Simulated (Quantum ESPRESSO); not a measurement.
**Band extrema and thermoelectric coefficients of MgO**

How do electrons and holes move in MgO? Find the band edges, their curvature and the transport coefficients against doping.

Calculated with Quantum ESPRESSO 7.5; DFT PBEsol, scalar-relativistic, plane waves, GBRV ultrasoft pseudopotentials.

**Measured values to reproduce.**

“Electronic structure of alkaline earth and post-transition metal oxides” (2009, arxiv:0908.1581) quotes from earlier work for MgO, rocksalt (bulk crystal): band gap (literature experimental gap) 7.83 eV [Literature value based on experiment; other listed experimental values range from 7.7 to …].

Most raw output is cut from this account.

**1. Set-up**

The structure is cubic, space group Fm-3m (No. 225). Conventional cell: a = 4.212 Å, b = 4.212 Å, c = 4.212 Å, α = 90.00°, β = 90.00°, γ = 90.00°. Nearest to Mg lie 6 O at 2.11 Å. Nearest to O lie 6 Mg at 2.11 Å. Farther neighbours and most contacts between anions are not listed.

**2. A first look on a coarse mesh**

A cheap first run: it tells metal from semiconductor and sets the mesh and the occupations of what follows.

probe.in

```
 &control
    calculation='scf',
    prefix='x',
    outdir='./tmp',
    pseudo_dir='./pseudo',
    tprnfor=.true.,
    tstress=.true.,
    verbosity='high',
 /
 &system
    ibrav=0,
    nat=2,
    ntyp=2,
    ecutwfc=45.0,
    ecutrho=270.0,
    occupations='smearing',
    smearing='gaussian',
    degauss=0.01,
 /
 &electrons
    conv_thr=1.0d-07,
    mixing_beta=0.7,
    electron_maxstep=100,
 /
ATOMIC_SPECIES
 Mg     24.3050  Mg.upf
 O      15.9990  O.upf
CELL_PARAMETERS angstrom
     0.000000000    2.106000000    2.106000000
     2.106000000    0.000000000    2.106000000
     2.106000000    2.106000000    0.000000000
ATOMIC_POSITIONS crystal
 Mg     0.000000000   0.000000000   0.000000000
 O      0.500000000   0.500000000   0.500000000
K_POINTS automatic
 8 8 8 0 0 0
```

Started as:

```
> OMP_NUM_THREADS=1 mpirun -n 4 pw.x -nk 4 -in probe.in > probe.out
```

Wall time 2 s (4 MPI ranks of Intel Xeon Platinum 8375C at 2.90GHz (Ice Lake), shared host); peak memory 0.08 GiB.

Numbers from this step:

| Quantity | Value |
| --- | --- |
| free energy | -2144.3296 eV |
| energy per atom | -1072.1648 eV |
| volume per atom | 9.341 Å³ |
| pressure | 0.32 GPa |
| gap on the ground-state mesh | 4.665 eV |

The cell starts near rest (0.3 GPa), and the mesh shows a gap of 4.66 eV.

**3. Relaxation**

Gaps and masses hang on the geometry, which is therefore relaxed at this level first.

relax.in

```
 &control
    calculation='vc-relax',
    prefix='x',
    outdir='./tmp',
    pseudo_dir='./pseudo',
    tprnfor=.true.,
    tstress=.true.,
    forc_conv_thr=2.0d-05,
    etot_conv_thr=1.0d-07,
    nstep=40,
 /
 &system
    ibrav=0,
    nat=2,
    ntyp=2,
    ecutwfc=45.0,
    ecutrho=270.0,
    occupations='fixed',
    nbnd=10,
 /
 &electrons
    conv_thr=1.0d-11,
    mixing_beta=0.7,
    electron_maxstep=100,
 /
 &ions
 /
 &cell
    press_conv_thr=0.1,
 /
ATOMIC_SPECIES
 Mg     24.3050  Mg.upf
 O      15.9990  O.upf
CELL_PARAMETERS angstrom
     0.000000000    2.106000000    2.106000000
     2.106000000    0.000000000    2.106000000
     2.106000000    2.106000000    0.000000000
ATOMIC_POSITIONS crystal
 Mg     0.000000000   0.000000000   0.000000000
 O      0.500000000   0.500000000   0.500000000
K_POINTS automatic
 8 8 8 0 0 0
```

Started as:

```
> OMP_NUM_THREADS=1 mpirun -n 4 pw.x -nk 4 -in relax.in > relax.out
```

Elapsed: 4.7 s, on 4 MPI ranks; peak memory 0.08 GiB; 18 s of CPU time.

Little changed from the start: no atom moved by 0.005 Å and no cell edge by 0.1 %.

This step gave:

```yaml
free_energy: -2144.3297 eV
volume_per_atom: 9.358 Å³
pressure: 0 GPa
gap_on_the_ground_state_mesh: 4.647 eV
```

**4. Ground state**

The self-consistent density of the unstrained cell, on which its band runs build.

scf.in

```
 &control
    calculation='scf',
    prefix='x',
    outdir='./tmp',
    pseudo_dir='./pseudo',
    tprnfor=.true.,
    tstress=.true.,
 /
 &system
    ibrav=0,
    nat=2,
    ntyp=2,
    ecutwfc=45.0,
    ecutrho=270.0,
    occupations='fixed',
    nbnd=10,
 /
 &electrons
    conv_thr=1.0d-12,
    mixing_beta=0.7,
    electron_maxstep=100,
 /
ATOMIC_SPECIES
 Mg     24.3050  Mg.upf
 O      15.9990  O.upf
CELL_PARAMETERS angstrom
     0.000000000    2.107302634    2.107302634
     2.107302634    0.000000000    2.107302634
     2.107302634    2.107302634    0.000000000
ATOMIC_POSITIONS crystal
 Mg     0.000000000   0.000000000   0.000000000
 O      0.500000000   0.500000000   0.500000000
K_POINTS automatic
 8 8 8 0 0 0
```

Started as:

```
> OMP_NUM_THREADS=1 mpirun -n 4 pw.x -nk 4 -in scf.in > scf.out
```

It took 2.2 s on 4 MPI ranks; peak memory 0.08 GiB; 7.9 s of CPU time.

Numbers from this step:

```yaml
pressure: 0.001 GPa
```

At this level the gap is 4.65 eV on the k-mesh of the self-consistent run, which can miss the band edges.

**5. Band mesh and path**

Transport needs the bands over the whole zone. They are solved at fixed density on 18×18×18 points, with empty bands.

nscf.in

```
 &control
  verbosity = 'high'
    calculation='nscf',
    prefix='x',
    outdir='./tmp',
    pseudo_dir='./pseudo',
 /
 &system
  nbnd = 16
    ibrav=0,
    nat=2,
    ntyp=2,
    ecutwfc=45.0,
    ecutrho=270.0,
    occupations='fixed',
 /
 &electrons
  diago_full_acc = .true.
  diago_thr_init = 1.0d-9
    conv_thr=1.0d-12,
    mixing_beta=0.7,
    electron_maxstep=100,
 /
ATOMIC_SPECIES
 Mg     24.3050  Mg.upf
 O      15.9990  O.upf
CELL_PARAMETERS angstrom
     0.000000000    2.107302634    2.107302634
     2.107302634    0.000000000    2.107302634
     2.107302634    2.107302634    0.000000000
ATOMIC_POSITIONS crystal
 Mg     0.000000000   0.000000000   0.000000000
 O      0.500000000   0.500000000   0.500000000
K_POINTS automatic
 18 18 18 0 0 0
```

Started as:

```
> OMP_NUM_THREADS=1 mpirun -n 4 pw.x -nk 4 -in nscf.in > nscf.out
```

It took 3.5 s on 4 MPI ranks; peak memory 0.08 GiB.

This step gave:

- gap on the band mesh: 4.647 eV

**6. Bands along a path**

The levels are followed along a path through the zone.

A path through the symmetry points, for the eye.

bands.in, as its differences from nscf.in of step 5:

```diff
@@ -2,3 +2,3 @@
   verbosity = 'high'
-    calculation='nscf',
+    calculation='bands',
     prefix='x',
@@ -33,3 +33,12 @@
  O      0.500000000   0.500000000   0.500000000
-K_POINTS automatic
- 18 18 18 0 0 0
+K_POINTS crystal
+ 50
+   0.000000000  0.000000000  0.000000000 1
+   0.062500000  0.000000000  0.062500000 1
+   0.125000000  0.000000000  0.125000000 1
+   0.187500000  0.000000000  0.187500000 1
+   0.250000000  0.000000000  0.250000000 1
+   0.312500000  0.000000000  0.312500000 1
+   0.375000000  0.000000000  0.375000000 1
+   0.437500000  0.000000000  0.437500000 1
+      [... 42 more points cut here ...]
```

Started as:

```
> OMP_NUM_THREADS=1 mpirun -n 4 pw.x -nk 4 -in bands.in > bands.out
```

Elapsed: 1.9 s, on 4 MPI ranks; peak memory 0.09 GiB; 6.7 s of CPU time.

The electronic bands at the labelled points (eV, zero at the Fermi or highest occupied level of the dense run; v1 is the highest filled band, c1 the lowest empty one):

```
    point     v3     v2     v1     c1     c2
        Γ   0.00   0.00   0.00   4.65  15.65
  halfway  -2.66  -0.74  -0.74   7.99  10.99
        X  -4.11  -1.36  -1.36   8.95   9.88
  halfway  -3.96  -1.82  -1.30   9.34  10.39
        U  -3.52  -2.74  -1.15   9.94  11.68
jump to K  -3.52  -2.74  -1.15   9.94  11.68
  halfway  -2.97  -1.19  -0.40   8.07  11.84
        Γ   0.00   0.00   0.00   4.65  15.65
  halfway  -2.69  -0.34  -0.34   7.00  12.42
        L  -4.67  -0.66  -0.66   7.76  12.49
  halfway  -4.04  -1.95  -0.99   9.54  12.07
        W  -2.98  -2.98  -1.79  11.50  11.50
  halfway  -3.81  -1.92  -1.58   9.84  10.76
        X  -4.11  -1.36  -1.36   8.95   9.88
```

The path shows a direct gap of 4.65 eV (valence top at Γ, conduction bottom at Γ).

**7. Curvature at the band edges**

The curvature is taken from levels at small steps around each extremum, in 13 directions and at two step lengths.

bands.in, as its differences from that of step 6:

```diff
@@ -34,11 +34,11 @@
 K_POINTS crystal
- 50
+ 106
    0.000000000  0.000000000  0.000000000 1
-   0.062500000  0.000000000  0.062500000 1
-   0.125000000  0.000000000  0.125000000 1
-   0.187500000  0.000000000  0.187500000 1
-   0.250000000  0.000000000  0.250000000 1
-   0.312500000  0.000000000  0.312500000 1
-   0.375000000  0.000000000  0.375000000 1
-   0.437500000  0.000000000  0.437500000 1
-      [... 42 more points cut here ...]
+   0.000000000  0.002683101  0.002683101 1
+   0.002683101  0.000000000  0.002683101 1
+   0.002683101  0.002683101  0.000000000 1
+   0.001897239  0.001897239  0.003794478 1
+  -0.001897239  0.001897239  0.000000000 1
+   0.001897239  0.003794478  0.001897239 1
+  -0.001897239  0.000000000  0.001897239 1
+      [... 98 more points cut here ...]
```

It took 2.5 s on 4 MPI ranks; peak memory 0.09 GiB; 9.3 s of CPU time.

Numbers from this step:

```yaml
gap: 4.647 eV
least_direct_gap_at_the_extrema: 4.647 eV
```

Principal masses from central differences at 0.008 and 0.03 1/Å; none where several bands meet, where no mass tensor could be fitted or where the gap at the point is too small for a parabola; 0.04 and 0.08 1/Å away from Γ, extrapolated to zero step, since the plane-wave count jumps with k. Band extrema:

| band | point | k1 | k2 | k3 | valleys in the zone | degeneracy | E - E_VBM (eV) | direct gap there (eV) | m1 (m_e) | m2 (m_e) | m3 (m_e) | DOS mass of one valley (m_e) | conductivity mass (m_e) | non-parabolicity (1/eV) |
| --- | --- | --- | --- | --- | --- | --- | --- | --- | --- | --- | --- | --- | --- | --- |
| conduction | Γ | 0 | 0 | 0 | 1 | 1 | 4.647 | 4.647 | 0.342 | 0.342 | 0.342 | 0.342 | 0.342 | - |
| valence | Γ | 0 | 0 | 0 | 1 | 3 | 0 | 4.647 | - | - | - | - | - | - |

Cartesian directions of the cell. Directional masses, by row:

```
      band  point  branch from the edge  offset from the edge (eV)  m along 100 (m_e)  m along 010 (m_e)  m along 001 (m_e)  m along 110 (m_e)  m along 101 (m_e)  m along 011 (m_e)  m along 111 (m_e)
conduction      Γ                     1                          0              0.342              0.342              0.342              0.342              0.342              0.342              0.342
   valence      Γ                     1                          0               2.08               2.08               2.08               5.59               5.59               5.59               3.57
   valence      Γ                     2                          0               2.08               2.08               2.08               2.07               2.07               2.07               3.57
   valence      Γ                     3                          0              0.383              0.383              0.383              0.343              0.343              0.343              0.331
```

Band alignment, in eV, zero at the valence-band maximum:

```
              energy (eV)
conduction Γ         4.65
   valence Γ         0.00
   valence Γ         0.00
   valence Γ         0.00
```

The refined gap is 4.647 eV, within a few meV of the value on the ground-state mesh. The valence top is threefold here, which spin–orbit coupling would split.

(Part 1 of 2 ends here.)

[Launcher and loader lines and one remark on files are left out of these logs.]

[Logs are printed without paths, hosts, clocks, repeated set-up lines and the standing remarks that a program may print on its own settings, such as how far it seeks lower states.]

[Hosts, paths, dates, database ids (printed as entryN), source tags and the programs' standing remarks are cut or masked in the printed files.]
